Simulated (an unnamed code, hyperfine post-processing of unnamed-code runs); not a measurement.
# A contact shift by hand: 7Li in LiFePO4

A spin-polarised calculation (DFT, PBEsol+U, plane-wave PAW, default files (PAW set soft_2), collinear spin, scalar-relativistic; the unnamed code) with all Fe moments parallel (S = 2 each) puts a spin density ρ↑ − ρ↓ of 0.003386 e/Å³, counted along the moments, at one Li nucleus (4 Fe through links of 105° (2) and 114 to 117° (2)). Take g = 2, spin-only moments and Θ = 0 K (a pure Curie law); γ/2π of 7Li is 16.5483 MHz/T.

**Task.** Find the contact field, the hyperfine constant and the contact shift at 320 K and 360 K, supposing that the crystal is a paramagnet with these local moments at both.

1. A spin density ρ_s carries a moment density μB ρ_s, and the contact field is B_c = (2μ₀/3) μB ρ_s. For 1 e/Å³ that is 7.769 T, so B_c = 0.02631 T.

2. With H = A S·I summed over the ions, A = γB_c/(2πS) = 16.5483 × 0.02631 / 2 = 0.218 MHz.

3. In a field B0 the paramagnet reaches only a fraction of saturation, M/M_sat = g μB (S + 1) B0 / [3 k_B (T − Θ)]. At 320 K this is 4.1982e-03 per tesla, or 0.987 % at 2.35 T.

4. The shift is that fraction of B_c over B0, so B0 drops out: δ = 0.02631 × 4.1982e-03 × 10⁶ = 110 ppm at 320 K.

5. At 360 K it scales by (320 − Θ)/(360 − Θ) = 0.889, to 98 ppm.

6. The sign says that the spin at the nucleus is parallel to the Fe moments, as where half-filled orbitals delocalise onto the site. Over this level and the 2 others of the session's ladder with the same moment and an open gap (any hybrids aside), the field runs from 0.0175 to 0.0293 T. Orbital and pseudocontact parts are not included.

Cost of the run (unnamed code, SCF and fields at the nuclei, PBEsol+U, spin-polarised, LiFePO4, 28 atoms, k-mesh 3×4×5, cutoff 420 eV): 50 s of wall time on 8 threads of Intel Xeon Platinum 8488C (Sapphire Rapids), shared host.

[Hosts, paths, dates, database ids (printed as entryN), source tags and the programs' standing remarks are cut or masked in the printed files.]
